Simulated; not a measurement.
**ScOF (P2_1/c): the host for defect calculations**

Before any defect goes in: ScOF (P2_1/c) at rest, and how it screens a charge.

Calculated with an electronic-structure code; plane-wave PAW DFT, LDA; relaxation of the host's cell and atoms; PAW set soft_1, in the first sound run; inputs show where later runs differ.

## 1. The structure

It takes space group P2_1/c (No. 14, monoclinic). The conventional cell has a = 5.184 Å, b = 5.156 Å, c = 5.250 Å, α = 90.00°, β = 99.86°, γ = 90.00°. Nearest to Sc lie 4 O at 2.07 to 2.14 Å and 3 F at 2.14 to 2.28 Å. Nearest to O lie 4 Sc at 2.07 to 2.14 Å. F has 3 Sc at 2.14 to 2.28 Å nearest. Farther neighbours and most contacts between anions are not listed.

## 2. Host cell relaxation

Lattice and positions are set free, within the symmetry that the program keeps.

Contents of cell/input.yaml:

```yaml
crystal:
  lattice:
    - [5.1842765, 0.0, 0.0]
    - [0.0, 5.1559509, 0.0]
    - [-0.898973, 0.0, 5.1720209]
  atoms:
    - { symbol: Sc, position: [0.69218549, 0.47249164, 0.28775489] }
    - { symbol: Sc, position: [0.30781451, 0.97249164, 0.21224511] }
    - { symbol: Sc, position: [0.30781451, 0.52750836, 0.71224511] }
    - { symbol: Sc, position: [0.69218549, 0.02750836, 0.78775489] }
    - { symbol: O, position: [0.54410088, 0.74629338, 0.0121575] }
    - { symbol: O, position: [0.45589912, 0.24629338, 0.4878425] }
    - { symbol: O, position: [0.45589912, 0.25370662, 0.9878425] }
    - { symbol: O, position: [0.54410088, 0.75370662, 0.5121575] }
    - { symbol: F, position: [0.94311019, 0.32531447, 0.65783167] }
    - { symbol: F, position: [0.05688981, 0.82531447, 0.84216833] }
    - { symbol: F, position: [0.05688981, 0.67468553, 0.34216833] }
    - { symbol: F, position: [0.94311019, 0.17468553, 0.15783167] }
basis:
  ecutwfc: 420
  xc_grid: 2
hamiltonian:
  xc: lda
  pseudopotentials: { kind: paw, paw: { folder: soft_1 }, xc_functional: pbe }
kpoints:
  mp_grid: { grid: [6, 6, 6] }
scf:
  occupations: { method: fixed }
  max_iter: 100
relax:
  f_tol: 0.005
  max_steps: 60
  cell: {}
output:
  forces: true
  stress: true
checkpoint:
  write: "../cell.run"
  compress: false
  write_wavefunctions: false
  write_every: 100000
```

On the command line:

```
$ dft run input.yaml --threads 4 --pin off --max-ram 15073MiB --backend cpu --events-out ev --progress --plain --runs-dir out
```

Numbers of over 12 decimals in the logs are rounded to 6 here.

Log:

```text
[... repeated set-up lines and file paths are left out, and long positions are rounded to six places ...]
Engine: dft, x86_64-unknown-linux-gnu
Pseudopotentials: kind: paw
Pseudopotential: Sc, paw, valence charge 11, recommended cutoff 420 eV (normal), soft_1/Sc.paw
Pseudopotential: O, paw, valence charge 6, recommended cutoff 420 eV (normal), soft_1/O.paw
Pseudopotential: F, paw, valence charge 7, recommended cutoff 420 eV (normal), soft_1/F.paw
Functional definition: SPW92
  exchange = slater_x
  correlation = pw_c
Crystal: 12 atoms, lattice volume = 138.247 Å³
Basis set: ecut = 420 eV, 2709 PW (Γ), exchange–correlation on 72×72×72 points (8 copies of the dense FFT grid, shifted against one another)
Bands: 60, of which v1, the nominal top of the filled ones, is band 48 counted from 1 (47 counted from 0)
Symmetry: 4 space group operations
Space group: P21/c (ITA 14), of the structure as read, at distance tolerance 5.2e-5 Å
k-points: 80 of 216
Non-local potential: Sc, projectors of the file, l = 0: 3, l = 1: 2, l = 2: 3, l = 3: 1
Non-local potential: O, projectors of the file, l = 0: 2, l = 1: 2, l = 2: 1
Non-local potential: F, projectors of the file, l = 0: 2, l = 1: 2, l = 2: 1
PAW form: soft (Blöchl's): semilocal exchange-correlation on the pseudo side does not see the compensation charge
PAW frozen core: Sc, regenerated for the run's functional, and the local potential with it (the file was generated under x = pbe(κ = 0.804, μ = 0.219515), c = pbe(β = 0.066725))
PAW frozen core: O, regenerated for the run's functional, and the local potential with it (the file was generated under x = pbe(κ = 0.804, μ = 0.219515), c = pbe(β = 0.066725))
PAW frozen core: F, regenerated for the run's functional, and the local potential with it (the file was generated under x = pbe(κ = 0.804, μ = 0.219515), c = pbe(β = 0.066725))
PAW one-centre angular grid: Sc, 590 points (default); XC on 64 Gauss nodes
PAW one-centre angular grid: O, 110 points (default); XC on 64 Gauss nodes
PAW one-centre angular grid: F, 110 points (default); XC on 64 Gauss nodes
Initial density: superposition of atomic densities (chi_scale 0.1, normalization cell, long waves kept (reshape's long-wave potential 0.16 eV rms))
Initial wavefunctions: pseudopotential atomic-orbital guess
Functional: x = slater, c = lda
SCF iter   1: F=—  HF=-13800.869961 eV  |F-HF|=—  |Δ(HF+E_count)|=         —  Δρ=3.54e-1  dr2=2.36e2  ethr=3.10e-3  ⟨swp⟩=5.0  Hψ=16542  notcnv=0  defer=732
preconditioner: auto → Resta (q_TF=auto, 2.567 Å⁻¹)  ε∞=7.7  [insulator: Δε(μ)=0.007 eV  Ē_g=9.729 eV  n_scr=36 (ndim 8)  ℏωp=25.3 eV  f_vac=0.000  ε∞_Penn≈7.7]
SCF iter   2: F=—  HF=-13789.232987 eV  |F-HF|=—  |Δ(HF+E_count)|=    1.16e1  Δρ=2.25e-1  dr2=3.98e1  ethr=3.10e-3  ⟨swp⟩=5.2  Hψ=14145  notcnv=0  defer=727
SCF iter   3: F=—  HF=-13779.086839 eV  |F-HF|=—  |Δ(HF+E_count)|=    1.01e1  Δρ=7.99e-2  dr2=6.36e0  ethr=3.10e-3  ⟨swp⟩=3.2  Hψ=10630  notcnv=0  defer=529
automatic band count: iteration 3 solves 57 bands in place of 60: the levels show a gap, and the empty bands left out lie too high to hold charge; the band table lists the bands solved (type scf.n_extra_bands for more)
SCF iter   4: F=—  HF=-13777.727598 eV  |F-HF|=—  |Δ(HF+E_count)|=    1.36e0  Δρ=2.22e-2  dr2=1.14e0  ethr=3.10e-3  ⟨swp⟩=3.6  Hψ=9749  notcnv=0  defer=422
automatic band count: iteration 4 solves 56 bands in place of 57: the levels show a gap, and the empty bands left out lie too high to hold charge; the band table lists the bands solved (type scf.n_extra_bands for more)
SCF iter   5: F=—  HF=-13777.482441 eV  |F-HF|=—  |Δ(HF+E_count)|=   2.45e-1  Δρ=1.50e-2  dr2=4.76e-1  ethr=1.19e-3  ⟨swp⟩=2.0  Hψ=4781  notcnv=0  defer=463
SCF iter   6: F=—  HF=-13777.396269 eV  |F-HF|=—  |Δ(HF+E_count)|=   8.62e-2  Δρ=1.06e-2  dr2=2.18e-1  ethr=4.96e-4  ⟨swp⟩=2.0  Hψ=5546  notcnv=0  defer=480
SCF iter   7: F=—  HF=-13777.338496 eV  |F-HF|=—  |Δ(HF+E_count)|=   5.78e-2  Δρ=4.62e-3  dr2=4.57e-2  ethr=2.27e-4  ⟨swp⟩=2.3  Hψ=6648  notcnv=0  defer=475
SCF iter   8: F=—  HF=-13777.325195 eV  |F-HF|=—  |Δ(HF+E_count)|=   1.33e-2  Δρ=1.77e-3  dr2=6.57e-3  ethr=4.76e-5  ⟨swp⟩=2.8  Hψ=6417  notcnv=0  defer=480
SCF iter   9: F=—  HF=-13777.323018 eV  |F-HF|=—  |Δ(HF+E_count)|=   2.18e-3  Δρ=1.68e-4  dr2=6.94e-5  ethr=6.85e-6  ⟨swp⟩=2.9  Hψ=7456  notcnv=0  defer=480
SCF iter  10: F=—  HF=-13777.323014 eV  |F-HF|=—  |Δ(HF+E_count)|=   3.81e-6  Δρ=4.44e-5  dr2=3.23e-6  ethr=7.23e-8  ⟨swp⟩=2.0  Hψ=7726  notcnv=0  defer=480
SCF iter  11: F=—  HF=-13777.323014 eV  |F-HF|=—  |Δ(HF+E_count)|=   4.20e-7  Δρ=9.42e-6  dr2=1.29e-7  ethr=3.36e-9  ⟨swp⟩=2.0  Hψ=6776  notcnv=0  defer=480
SCF iter  12: F=-13777.323014 eV  HF=-13777.323014 eV  |F-HF|=2.82e-9  |Δ(HF+E_count)|=   6.56e-9  Δρ=2.43e-6  dr2=9.63e-9  ethr=1.04e-10  ⟨swp⟩=4.0  Hψ=14231  notcnv=0
SCF 1 converged in 12 iterations: F = -13777.323014 eV  dr2 = 9.63e-9
  greatest PAW one-centre occupation: 0.999 electrons in one spin orbital (limit 2), on the Sc atom at site 3 (counted from 0), in its partial waves of l = 0
relax step   1: F+E_penalty+E_count = -13777.32301385 eV  Δ(F+E_penalty+E_count) = +0.000e0 eV  max|allowed force component| = 1.382e-1 eV/Å  Δτ_max = 0.0000 Å  P = -8.753 GPa  Ω = 138.247 Å³  (12 SCF iters, dr2 threshold 1.00e-7 eV, accepted)
[... the SCF cycles and remarks between the steps are left out from here to the last step ...]
relax step   2: F+E_penalty+E_count = -13777.53783520 eV  Δ(F+E_penalty+E_count) = -2.148e-1 eV  max|allowed force component| = 2.982e-2 eV/Å  Δτ_max = 0.0031 Å  P = -1.750 GPa  Ω = 132.458 Å³  energy of the carried Pulay correction = +2.133e-2 eV  (7 SCF iters, dr2 threshold 1.20e-6 eV, accepted)
relax step   3: F+E_penalty+E_count = -13777.55065641 eV  Δ(F+E_penalty+E_count) = -1.282e-2 eV  max|allowed force component| = 1.853e-2 eV/Å  Δτ_max = 0.0036 Å  P = +0.161 GPa  Ω = 131.051 Å³  energy of the carried Pulay correction = +2.666e-2 eV  (6 SCF iters, dr2 threshold 1.20e-6 eV, accepted)
relax step   4: F+E_penalty+E_count = -13777.55051117 eV  Δ(F+E_penalty+E_count) = +1.452e-4 eV  max|allowed force component| = 1.336e-2 eV/Å  Δτ_max = 0.0006 Å  P = +0.028 GPa  Ω = 131.131 Å³  energy of the carried Pulay correction = +2.635e-2 eV  (4 SCF iters, dr2 threshold 2.65e-7 eV, accepted)
relax step   5: F+E_penalty+E_count = -13777.55048554 eV  Δ(F+E_penalty+E_count) = +2.562e-5 eV  max|allowed force component| = 2.573e-3 eV/Å  Δτ_max = 0.0038 Å  P = +0.001 GPa  Ω = 131.168 Å³  energy of the carried Pulay correction = +2.621e-2 eV  (6 SCF iters, dr2 threshold 2.88e-8 eV, accepted)
relax step   6: F+E_penalty+E_count = -13777.53110177 eV  Δ(F+E_penalty+E_count) = +1.938e-2 eV  max|allowed force component| = 3.019e-3 eV/Å  Δτ_max = 0.0000 Å  P = -0.295 GPa  Ω = 131.168 Å³  stress off target by 3.03e-1 GPa  SCF on the basis re-selected at this cell (its energy is not comparable with the rows above)  (7 SCF iters)
relax step   7: F+E_penalty+E_count = -13777.53214620 eV  Δ(F+E_penalty+E_count) = -1.044e-3 eV  max|allowed force component| = 1.351e-3 eV/Å  Δτ_max = 0.0011 Å  P = -0.005 GPa  Ω = 130.946 Å³  energy of the carried Pulay correction = +8.304e-4 eV  (6 SCF iters, dr2 threshold 2.30e-7 eV, accepted)
iter 1 solved again at ethr=1.93e-9 eV; its pass at ethr=3.10e-3 eV (dr2=1.85e-6 eV) is discarded
SCF iter   1: F=—  HF=-13777.531290 eV  |F-HF|=—  |Δ(HF+E_count)|=         —  Δρ=1.93e-5  dr2=8.19e-8  ethr=1.93e-9  ⟨swp⟩=4.0  Hψ=29467  notcnv=0  defer=800
SCF iter   2: F=—  HF=-13777.531290 eV  |F-HF|=—  |Δ(HF+E_count)|=   1.12e-8  Δρ=8.51e-6  dr2=2.51e-8  ethr=8.54e-11  ⟨swp⟩=2.0  Hψ=6867  notcnv=0  defer=800
SCF iter   3: F=—  HF=-13777.531290 eV  |F-HF|=—  |Δ(HF+E_count)|=  1.27e-10  Δρ=3.80e-6  dr2=4.59e-9  ethr=2.61e-11  ⟨swp⟩=2.0  Hψ=6091  notcnv=0  defer=800
SCF iter   4: F=—  HF=-13777.531290 eV  |F-HF|=—  |Δ(HF+E_count)|=  6.62e-10  Δρ=7.01e-7  dr2=6.29e-10  ethr=4.78e-12  ⟨swp⟩=2.2  Hψ=5821  notcnv=0  defer=800
SCF iter   5: F=—  HF=-13777.531290 eV  |F-HF|=—  |Δ(HF+E_count)|=  1.82e-11  Δρ=3.39e-7  dr2=1.67e-10  ethr=1.00e-12  ⟨swp⟩=2.0  Hψ=6315  notcnv=0  defer=800
SCF iter   6: F=-13777.531290 eV  HF=-13777.531290 eV  |F-HF|=5.46e-12  |Δ(HF+E_count)|=  7.28e-12  Δρ=1.08e-7  dr2=2.27e-11  ethr=1.00e-12  ⟨swp⟩=3.6  Hψ=12397  notcnv=0
SCF 8 converged in 6 iterations: F = -13777.531290 eV  dr2 = 2.27e-11
relax step   8: F+E_penalty+E_count = -13777.53129042 eV  Δ(F+E_penalty+E_count) = +8.558e-4 eV  max|allowed force component| = 1.388e-3 eV/Å  Δτ_max = 0.0000 Å  P = -0.012 GPa  Ω = 130.946 Å³  stress off target by 1.43e-2 GPa  SCF on the basis re-selected at this cell (its energy is not comparable with the rows above)  (6 SCF iters)
basis re-selected at this cell: Δ(F+E_penalty+E_count) = +8.558e-4 eV, ΔP = -0.007 GPa vs the last step (what re-selecting the basis moved, of the pressure what is left beyond the Pulay correction that the steps carried, after the strain that the cell walked [...]
SCF converged after 6 iterations
Free energy (F): -13777.531290 eV
Harris-Foulkes:  -13777.531290 eV  (|F-HF|=5.46e-12)
Internal energy: -13777.531290 eV  (E = F + TS)
E sigma→0 (E₀):  -13777.531290 eV
Fermi energy:    7.533563 eV
--- Per-component energies (eV) ---
  E_band       = -690.606650
  E_kinetic    = 2301.210000
  E_local      = -6447.823363  (includes V_loc(G=0)·N_el)
  E_nonlocal   = 1143.825766
  E_hartree    = 2326.806112
  E_xc         = -932.889053
  E_vxc        = -1186.023032  (∫ρ·V_xc dr)
  E_paw        = -5147.274222  (= ΣΔE_a)
  E_vpaw       = -1155.414134  (= ΣTr[D̂ρ^β])
  E_aug_tail   = 0.006136  (compensation charges beyond the density's cutoff)
  E_ewald      = -7023.453052
  E_core_change = 2.060385  (= ΣΔE_core)
  E_smearing   = -0.000000  (= −TS)
  E_closure    = -0.000000  (closes the sum)
  Σ components = -13777.531290   (vs F -13777.531290, Δ=0.00e0)
--- Forces (eV/Å), atoms counted from 1 ---
  atom   1  Sc     0.00138832    -0.00061800     0.00012074
  atom   2  Sc    -0.00138832    -0.00061800    -0.00012074
  atom   3  Sc    -0.00138832     0.00061800    -0.00012074
  atom   4  Sc     0.00138832     0.00061800     0.00012074
  atom   5  O     -0.00018164     0.00004859     0.00011596
  atom   6  O      0.00018164     0.00004859    -0.00011596
  atom   7  O      0.00018164    -0.00004859    -0.00011596
  atom   8  O     -0.00018164    -0.00004859     0.00011596
  atom   9  F     -0.00065729    -0.00019526    -0.00007298
  atom  10  F      0.00065729    -0.00019526     0.00007298
  atom  11  F      0.00065729     0.00019526     0.00007298
  atom  12  F     -0.00065729     0.00019526    -0.00007298
  max |Σ_I F_I| component: 1.73e-18 eV/Å
--- Stress (GPa, compression-positive) ---
       -0.014272      -0.000000      -0.000203
       -0.000000      -0.009641       0.000000
       -0.000203       0.000000      -0.011394
  P = ⅓ Tr σ = -0.0118 GPa (-0.118 kbar)
--- Relaxed structure (6 steps of the walk, 6 accepted, 2 SCFs on fresh bases) ---
  F+E_penalty+E_count = -13777.53129042 eV   max|allowed force component| = 1.388e-3 eV/Å   (the final SCF, on the basis selected at the relaxed cell)
  cell:  # Å, volume = 130.9457 Å³
    - [5.091404, 0.0, -0.011323]
    - [0.0, 5.066424, 0.0]
    - [-0.894165, 0.0, 5.078343]
  atoms:
    - { symbol: Sc, position: [0.692513, 0.470825, 0.288199] }
    - { symbol: Sc, position: [0.307487, 0.970825, 0.211801] }
    - { symbol: Sc, position: [0.307487, 0.529175, 0.711801] }
    - { symbol: Sc, position: [0.692513, 0.029175, 0.788199] }
    - { symbol: O, position: [0.545161, 0.746272, 0.011906] }
    - { symbol: O, position: [0.454839, 0.246272, 0.488094] }
    - { symbol: O, position: [0.454839, 0.253728, 0.988094] }
    - { symbol: O, position: [0.545161, 0.753728, 0.511906] }
    - { symbol: F, position: [0.942861, 0.325728, 0.657396] }
    - { symbol: F, position: [0.057139, 0.825728, 0.842604] }
    - { symbol: F, position: [0.057139, 0.674272, 0.342604] }
    - { symbol: F, position: [0.942861, 0.174272, 0.157396] }
```

Run time: 65 s. Hardware: 4 threads of Intel Xeon Platinum 8175M at 2.50GHz (Skylake/Cascade Lake), shared host; peak memory 0.88 GiB.

The steps of the relaxation:

| step | energy less that of the first step (eV) | largest force component (eV/Å) | pressure (GPa) | volume (Å³) |
| --- | --- | --- | --- | --- |
| 1 | 0.0000 | 0.1382 | -8.75 | 138.25 |
| 2 | -0.2148 | 0.0298 | -1.75 | 132.46 |
| 3 | -0.2276 | 0.0185 | 0.16 | 131.05 |
| 4 | -0.2275 | 0.0134 | 0.03 | 131.13 |
| 5 | -0.2275 | 0.0026 | 0.00 | 131.17 |
| 6 | -0.2081 | 0.0030 | -0.29 | 131.17 |
| 7 | -0.2091 | 0.0014 | 0.00 | 130.95 |
| 8* | -0.2083 | 0.0014 | -0.01 | 130.95 |

Relaxation steps marked * repeat the geometry before them on a plane-wave basis chosen anew for their cell, so energy and pressure can jump there. The log counts 2 steps on a newly chosen plane-wave basis, not all of them marked here; energy and pressure can jump at such steps.

Forces are held to the 4 operations that the run works with; a distortion that breaks them can't arise in this run.

| cell as run | before | after | change |
| --- | --- | --- | --- |
| a (Å) | 5.184 | 5.091 | -1.8 % |
| b (Å) | 5.156 | 5.066 | -1.7 % |
| c (Å) | 5.250 | 5.156 | -1.8 % |
| β (°) | 99.86 | 100.11 | +0.3 % |
| volume (Å³/atom) | 11.52 | 10.91 | -5.3 % |

Numbers from this step:

| Item | Value |
| --- | --- |
| pressure | -0.01177 GPa |

The relaxation ends with a largest force component of 0.0014 eV/Å and a pressure of -0.01 GPa.

(Part 1 of 3 ends here.)

[Logs are printed without paths, hosts, clocks, repeated set-up lines and the standing remarks that a program may print on its own settings, such as how far it seeks lower states.]

[Hosts, paths, dates, database ids (printed as entryN), source tags and the programs' standing remarks are cut or masked in the printed files.]

[Runs of the host that timed out are not shown.]

[For some hosts the program warned that the k-mesh of the response run may be too coarse for force constants and the static dielectric constant; such warnings are not always shown.]
